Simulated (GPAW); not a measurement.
# Near-edge structure at the Li K edge of Li on a Na site in NaMoO2, part 3 of 3

Aim: near-edge spectra at the defect, next to it and farther off in Li on a Na site in NaMoO2.

GPAW 26.7.0; X-ray absorption from dipole matrix elements to empty bands, plane-wave PAW PBE.

So far. Step 5 (Spectrum with XCH, Li atom 5): Main maxima below 24 eV (height): 1.8 eV (2.24), 3.5 eV (3.77), 5.4 eV (1.54), 9.0 eV (1.06) and 19.8 eV (0.64). A K edge sees empty p states on the absorber. Step 5 (Spectrum with XCH, Li atom 5): The total-energy difference is 60.42 eV. One term is added: -3.34 eV, since the hole is spin-paired here and a spin-polarised one costs that much less in the free atom (computed apart). The photon energy is then 57.08 eV. The tabulated edge of the element is 54.7 eV.

## 7. Spectrum with XCH, O atom 15

The holes are 6.4 Å apart. The excited electron is kept in the cell, where it fills the lowest empty states and screens the hole. After the field has converged, empty bands are computed with the density fixed and the dipole matrix elements are summed.

The absorber has 2 Mo at 2.17 Å, 1 Mo at 2.23 Å, 1 Li at 2.33 Å and 2 Na at 2.39 Å (distorted octahedral; 2.3 Å from the defect atom).

File xas.py:

```python
import numpy as np
from ase import Atoms
from ase.parallel import parprint, paropen
from gpaw import GPAW, PW, FermiDirac, Mixer, MixerDif, setup_paths
from gpaw.test import gen
setup_paths.insert(0, '.')
gen('O', name='fch1s', xcname='PBE', corehole=(1, 0, 1), write_xml=True)
from gpaw.mpi import world
world.barrier()

atoms = Atoms('Mo4LiNa3O8',
    cell=[[-3.2335508, 1.86689142, -5.21931681],
     [3.2335508, 1.86689142, -5.21931681],
     [0, -3.73378285, -5.21931681]],
    scaled_positions=[[0, 0, 0],
     [0.5, 0, 0.5],
     [0, 0.5, 0.5],
     [0.5, 0.5, 0],
     [0.5, 0.5, 0.5],
     [0, 0.5, 0],
     [0.5, 0, 0],
     [0, 0, 0.5],
     [0.2619426, 0.2619426, 0.261972],
     [0.7557608, 0.2686686, 0.7557369],
     [0.2686686, 0.7557608, 0.7557369],
     [0.7557474, 0.7557474, 0.2686978],
     [0.7380574, 0.7380574, 0.738028],
     [0.2442392, 0.7313314, 0.2442631],
     [0.7313314, 0.2442392, 0.2442631],
     [0.2442526, 0.2442526, 0.7313022]],
    pbc=True)
atoms.calc = calc = GPAW(legacy_gpaw=True, mode=PW(450), xc='PBE', setups={14: 'fch1s'},
    kpts={'size': (4, 4, 4), 'gamma': True}, occupations=FermiDirac(0.1),
    charge=-1, mixer=Mixer(0.1, 5, 50), maxiter=150,
    convergence={'density': 0.0001}, txt='scf.txt')
energy = atoms.get_potential_energy() + calc.get_reference_energy()
ef = calc.get_fermi_level()
out = dict(energy=energy, fermi=ef, forces=atoms.get_forces().tolist())
parprint(f'all-electron energy {energy:.4f} eV, Fermi level {ef:.4f} eV')
ev = np.array([[calc.get_eigenvalues(k, s) for k in range(len(calc.get_ibz_k_points()))] for s in range(calc.get_number_of_spins())])
out['homo'], out['lumo'], out['counts'] = ev[ev < ef].max(), ev[ev > ef].min(), sorted(set((ev < ef).sum((0, 2)).tolist()))
out['filled'] = (ev[:, 0] < ef).sum(1).tolist()

from ase.units import Ha
from gpaw.xas import dipole_matrix_elements
nb = int(calc.get_number_of_electrons() / 2) + 110
top, nb = nb, nb + 8 + nb // 12
nscf = calc.fixed_density(kpts={'size': (5, 5, 5), 'gamma': True}, nbands=nb,
    convergence={'bands': top, 'eigenstates': 1e-5}, maxiter=60, txt='nscf.txt')
cell = atoms.cell.array
ops = [cell.T @ U.T @ np.linalg.inv(cell.T) for U in nscf.wfs.kd.symmetry.op_scc]
E = np.arange(-6, 28, 0.1)
fwhm = np.interp(E, [4, 25], [0.9, 3.5])
Y, X, zero, highest = 0, 0, 1e9, 1e9
for spin in range(nscf.get_number_of_spins()):
    wfs = nscf.wfs
    A = dipole_matrix_elements(wfs.setups[14])
    eps = np.zeros((wfs.kd.nibzkpts, nb))
    d = np.zeros((3, A.shape[1], wfs.kd.nibzkpts, nb), complex)
    for kpt in wfs.kpt_u:
        if kpt.s == spin and 14 in kpt.P_ani:
            eps[kpt.k] = kpt.eps_n * Ha
            d[:, :, kpt.k] = (kpt.weight * wfs.nspins / 2) ** 0.5 * np.inner(A, kpt.P_ani[14])
    world.sum(eps)
    world.sum(d)
    T = np.einsum('amkn,bmkn->abkn', d, d.conj()).real
    T = sum(np.einsum('ai,ijkn,bj->abkn', R, T, R) for R in ops) / len(ops)
    empty = eps > ef
    zero, highest = min(zero, eps[empty].min()), min(highest, eps[:, top - 1].min())
    lines = [(eps, T, empty)] if spin == 0 else lines + [(eps, T, empty)]
for eps, T, empty in lines:
    f = np.einsum('aakn->akn', T).reshape(3, -1)
    x = eps.ravel() - zero
    w = np.interp(x, E, fwhm) / 2.35482
    g = np.exp(-0.5 * ((E[:, None] - x) / w) ** 2) / (w * (2 * np.pi) ** 0.5)
    Y = Y + (f * empty.ravel()) @ g.T
    X = X + (f * ~empty.ravel()) @ g.T
out.update(E=E.round(2).tolist(), xas=Y.tolist(), xes=X.tolist(), zero=zero, valid=highest - zero, nk=len(eps), nb=nb)
for i in range(0, len(E), 10):
    parprint(f'{E[i]:7.2f}', *(f'{v:10.3e}' for v in Y[:, i]))
import json
with paropen('out.json', 'w') as f:
    json.dump(out, f)
```

Run with:

```
OMP_NUM_THREADS=1 mpirun -n 4 gpaw python xas.py
```

Numbers of over 12 decimals in the logs are rounded to 6 here.

Log:

```text
Input parameters:
  charge: -1
  convergence: {density: 0.0001}
  kpts: {gamma: True,
         size: (4, 4, 4)}
  maxiter: 150
  mixer: {backend: pulay,
          beta: 0.1,
          method: separate,
          nmaxold: 5,
          weight: 50}
  mode: {ecut: 450.000000,
         name: pw}
  occupations: {fixmagmom: False,
                name: fermi-dirac,
                width: 0.1}
  setups: {14: fch1s}
  xc: PBE

[...]
*p    :    -0.062351
*d    :     0.000000
--------------------------------

Diagonalizing with gridspacing h=0.050

state   all-electron     PAW
-------------------------------
2s:      -1.608483    -1.609927
2p:      -1.062351    -1.068630
*d:                   -0.061610
*f:                   -0.013338
-------------------------------
all-electron energy -469890.4278 eV, Fermi level 7.9401 eV
[...]
26.00  8.477e-05  8.429e-05  5.290e-05
  27.00  8.567e-05  8.739e-05  6.116e-05
[key lines of the parts left out:]
Converged after 23 iterations.
Dipole moment: (-0.326573, 0.188529, 0.284853) |e|*Ang
Free energy:   -123.691931
Fermi level: 7.94014
```

It took 7.7 min on 4 MPI ranks of Arm Neoverse V1, shared host; peak memory 0.74 GiB; 31 min of CPU time.

The O K spectrum, O atom 15, excited-electron core hole (neutral cell) (energy from the lowest empty level; intensity scaled to a mean of 1 over the first 20 eV):

```csv
E (eV),isotropic,ε ∥ x,ε ∥ y,ε ∥ z
-2.0,0.00,0.00,0.00,0.00
-1.5,0.00,0.00,0.00,0.00
-1.0,0.01,0.01,0.01,0.01
-0.5,0.19,0.20,0.19,0.19
0.0,0.92,1.02,0.93,0.82
0.5,1.00,1.19,1.02,0.78
1.0,0.47,0.52,0.38,0.50
1.5,1.04,1.15,0.79,1.19
2.0,2.29,2.77,2.47,1.62
2.5,2.62,2.94,3.61,1.31
3.0,1.17,1.19,1.76,0.58
3.5,0.52,0.54,0.60,0.44
4.0,0.69,0.67,0.61,0.77
4.5,1.02,0.91,0.83,1.33
5.0,1.35,1.20,1.07,1.77
5.5,1.67,1.67,1.41,1.92
6.0,1.77,1.98,1.65,1.67
6.5,1.67,1.93,1.69,1.39
7.0,1.60,1.77,1.69,1.34
7.5,1.48,1.48,1.56,1.41
8.0,1.30,1.21,1.33,1.36
8.5,1.08,1.04,1.11,1.11
9.0,0.88,0.90,0.93,0.82
9.5,0.81,0.85,0.88,0.71
10.0,0.87,0.89,0.96,0.75
10.5,0.91,0.93,1.04,0.77
11.0,0.87,0.88,0.99,0.73
11.5,0.76,0.76,0.83,0.68
12.0,0.66,0.64,0.67,0.67
12.5,0.64,0.58,0.60,0.73
13.0,0.70,0.59,0.64,0.88
13.5,0.82,0.66,0.74,1.06
14.0,0.93,0.74,0.84,1.20
14.5,0.97,0.80,0.89,1.23
15.0,0.93,0.80,0.85,1.14
15.5,0.82,0.74,0.75,0.98
16.0,0.70,0.64,0.63,0.83
16.5,0.61,0.56,0.55,0.71
17.0,0.56,0.51,0.51,0.64
17.5,0.54,0.50,0.52,0.61
18.0,0.56,0.51,0.55,0.61
18.5,0.58,0.52,0.58,0.64
19.0,0.61,0.53,0.61,0.68
19.5,0.63,0.55,0.63,0.72
20.0,0.66,0.58,0.66,0.75
20.5,0.69,0.62,0.68,0.77
21.0,0.73,0.68,0.72,0.79
21.5,0.77,0.75,0.75,0.81
22.0,0.82,0.83,0.79,0.85
22.5,0.88,0.92,0.84,0.87
23.0,0.93,1.01,0.89,0.88
23.5,0.98,1.10,0.96,0.86
24.0,1.03,1.18,1.05,0.84
24.5,1.09,1.27,1.16,0.83
25.0,1.16,1.36,1.28,0.84
25.5,1.24,1.44,1.40,0.88
26.0,1.31,1.50,1.50,0.94
26.5,1.37,1.54,1.55,1.01
27.0,1.38,1.52,1.55,1.08
27.5,1.35,1.44,1.48,1.13
```

Main maxima below 24 eV (height): 0.3 eV (1.15), 2.3 eV (2.76), 5.9 eV (1.77), 10.5 eV (0.91) and 14.5 eV (0.97). A K edge sees empty p states; the first features are O p mixed into the empty d states of the Mo neighbours, and the broad ones above probably into the cations' higher empty bands.

The total-energy difference is 539.46 eV. One term is added: -8.91 eV, since the hole is spin-paired here and a spin-polarised one costs that much less in the free atom (computed apart). The photon energy is then 530.55 eV. The functional leaves an error of a few eV in such absolute values.

## 8. Spectrum with XCH, O atom 13

The holes are 6.4 Å apart. The excited electron is kept in the cell, where it fills the lowest empty states and screens the hole. After the field has converged, empty bands are computed with the density fixed and the dipole matrix elements are summed.

The absorber has 3 Mo at 2.18 Å and 3 Na at 2.39 Å (distorted octahedral; 3.7 Å from the defect atom).

Changes to xas.py since step 7:

```diff
@@ -31,3 +31,3 @@
     pbc=True)
-atoms.calc = calc = GPAW(legacy_gpaw=True, mode=PW(450), xc='PBE', setups={14: 'fch1s'},
+atoms.calc = calc = GPAW(legacy_gpaw=True, mode=PW(450), xc='PBE', setups={12: 'fch1s'},
     kpts={'size': (4, 4, 4), 'gamma': True}, occupations=FermiDirac(0.1),
@@ -56,3 +56,3 @@
     wfs = nscf.wfs
-    A = dipole_matrix_elements(wfs.setups[14])
+    A = dipole_matrix_elements(wfs.setups[12])
     eps = np.zeros((wfs.kd.nibzkpts, nb))
@@ -60,5 +60,5 @@
     for kpt in wfs.kpt_u:
-        if kpt.s == spin and 14 in kpt.P_ani:
+        if kpt.s == spin and 12 in kpt.P_ani:
             eps[kpt.k] = kpt.eps_n * Ha
-            d[:, :, kpt.k] = (kpt.weight * wfs.nspins / 2) ** 0.5 * np.inner(A, kpt.P_ani[14])
+            d[:, :, kpt.k] = (kpt.weight * wfs.nspins / 2) ** 0.5 * np.inner(A, kpt.P_ani[12])
     world.sum(eps)
```

Log:

```text
Input parameters:
  charge: -1
  convergence: {density: 0.0001}
  kpts: {gamma: True,
         size: (4, 4, 4)}
  maxiter: 150
  mixer: {backend: pulay,
          beta: 0.1,
          method: separate,
          nmaxold: 5,
          weight: 50}
  mode: {ecut: 450.000000,
         name: pw}
  occupations: {fixmagmom: False,
                name: fermi-dirac,
                width: 0.1}
  setups: {12: fch1s}
  xc: PBE

[...]
*p    :    -0.062351
*d    :     0.000000
--------------------------------

Diagonalizing with gridspacing h=0.050

state   all-electron     PAW
-------------------------------
2s:      -1.608483    -1.609927
2p:      -1.062351    -1.068630
*d:                   -0.061610
*f:                   -0.013338
-------------------------------
all-electron energy -469890.4082 eV, Fermi level 7.9193 eV
[...]
26.00  7.959e-05  7.957e-05  4.881e-05
  27.00  8.647e-05  8.645e-05  5.783e-05
[key lines of the parts left out:]
Converged after 23 iterations.
Dipole moment: (0.000000, 0.000019, -0.776631) |e|*Ang
Free energy:   -123.673952
Fermi level: 7.91927
```

Run time: 5 min. Hardware: 4 MPI ranks; peak memory 0.58 GiB; 20 min of CPU time.

The O K spectrum, O atom 13, excited-electron core hole (neutral cell) (energy from the lowest empty level; intensity scaled to a mean of 1 over the first 20 eV):

```csv
E (eV),isotropic,ε ∥ x,ε ∥ z
-2.00,0.00,0.00,0.00
-1.25,0.00,0.00,0.00
-0.50,0.22,0.22,0.20
0.25,1.08,1.17,0.91
1.00,0.31,0.29,0.37
1.75,1.44,1.37,1.58
2.50,2.99,3.81,1.35
3.25,0.73,0.91,0.37
4.00,0.62,0.61,0.62
4.75,0.97,0.83,1.24
5.50,1.26,1.10,1.58
6.25,1.25,1.26,1.24
7.00,1.39,1.53,1.11
7.75,1.59,1.69,1.37
8.50,1.48,1.61,1.23
9.25,1.12,1.29,0.80
10.00,1.04,1.09,0.94
10.75,1.03,0.94,1.21
11.50,0.83,0.66,1.18
12.25,0.64,0.47,0.98
13.00,0.59,0.49,0.80
13.75,0.67,0.63,0.75
14.50,0.77,0.74,0.83
15.25,0.79,0.72,0.92
16.00,0.72,0.61,0.93
16.75,0.66,0.54,0.90
17.50,0.67,0.56,0.90
18.25,0.74,0.65,0.92
19.00,0.81,0.75,0.91
19.75,0.83,0.83,0.85
20.50,0.84,0.87,0.76
21.25,0.83,0.89,0.72
22.00,0.81,0.87,0.71
22.75,0.80,0.84,0.70
23.50,0.80,0.86,0.68
24.25,0.87,0.96,0.68
25.00,1.00,1.13,0.72
25.75,1.16,1.33,0.81
26.50,1.30,1.48,0.93
27.25,1.35,1.50,1.04
```

Main maxima below 24 eV (height): 0.2 eV (1.09), 2.4 eV (3.06), 7.9 eV (1.60) and 15.0 eV (0.79). 

The total-energy difference is 539.48 eV. With the free-atom term of -8.91 eV for this edge, the photon energy is 530.57 eV.

## 9. The sites side by side

```csv
atom,surroundings,onset shift (eV),energy of the highest intensity below 16 eV
15,"2 Mo at 2.17 Å, 1 Mo at 2.23 Å, 1 Li at 2.33 Å and 2 Na at 2.39 Å (distorted octahedral; 2.3 Å from the defect atom)",+0.00,2.3
13,3 Mo at 2.18 Å and 3 Na at 2.39 Å (distorted octahedral; 3.7 Å from the defect atom),+0.02,2.4
```

On one energy scale, from the first site's zero:

```csv
E (eV),atom 15,atom 13
-2.0,0.00,0.00
-1.0,0.01,0.01
0.0,0.92,0.91
1.0,0.47,0.32
2.0,2.29,2.18
3.0,1.17,1.42
4.0,0.69,0.61
5.0,1.35,1.08
6.0,1.77,1.27
7.0,1.60,1.39
8.0,1.30,1.59
9.0,0.88,1.24
10.0,0.87,1.04
11.0,0.87,0.98
12.0,0.66,0.70
13.0,0.70,0.59
14.0,0.93,0.71
15.0,0.93,0.79
16.0,0.70,0.72
17.0,0.56,0.65
18.0,0.56,0.71
19.0,0.61,0.80
20.0,0.66,0.84
21.0,0.73,0.83
22.0,0.82,0.81
23.0,0.93,0.79
24.0,1.03,0.84
25.0,1.16,0.99
26.0,1.31,1.21
27.0,1.38,1.34
```

## 10. Summary of results

```yaml
absorber_and_edge: Li K, atom 5 of the ground-state input (counted from 1)
surroundings: 6 O at 2.33 Å (octahedral; the defect atom itself)
highest_intensity_below_16_ev: 3.5 eV above the zero, height 3.77
photon_energy_of_the_zero_with_the_added_terms: 57.1 eV (raw 60.4 eV; uncertain by a few eV)
```

In words: The Li K edge of atom 5, with 6 O at 2.33 Å (octahedral; the defect atom itself), has its highest intensity of the first 16 eV at 3.5 eV above the zero, near 61 eV in photon energy (uncertain by a few eV), 3.8 times the mean level of the first 20 eV (Gaussian full width 0.9 eV up to 4 eV, rising linearly to 3.5 eV at 25 eV). The O K spectra of the 2 sites differ in shape by up to 19 % r.m.s. after the best shift, and their zeros spread over 0.02 eV. At the Li K edge of atom 5 polarisation matters most near 3.4 eV, where the curves differ by 1.6 on this scale. The cell shows no gap over 0.35 eV; the host's own band filling, the defect's levels or the functional may be the cause. In so small a cell the defects form an ordered array, and no site is far from one. The holes are only 6.4 Å apart, so the shape is probably not converged with cell size; no larger cell was run here. The mesh is coarse (0.24 Å⁻¹ between points), so small maxima may be mesh ripples.

[Banner, clock and machine lines of the logs are left out without a mark of their own.]

[Logs are printed without paths, hosts, clocks, repeated set-up lines and the standing remarks that a program may print on its own settings, such as how far it seeks lower states.]

[Hosts, paths, dates, database ids (printed as entryN), source tags and the programs' standing remarks are cut or masked in the printed files.]

[Lists of maxima count a maximum above −3 eV only where it reaches 4 % of the highest in the window and stands out from its surroundings by 2 % of it (1.5 % where it reaches 55 %); shoulders and weaker maxima are passed over, and of the rest the first, up to two pre-edge ones and the few strongest are named.]
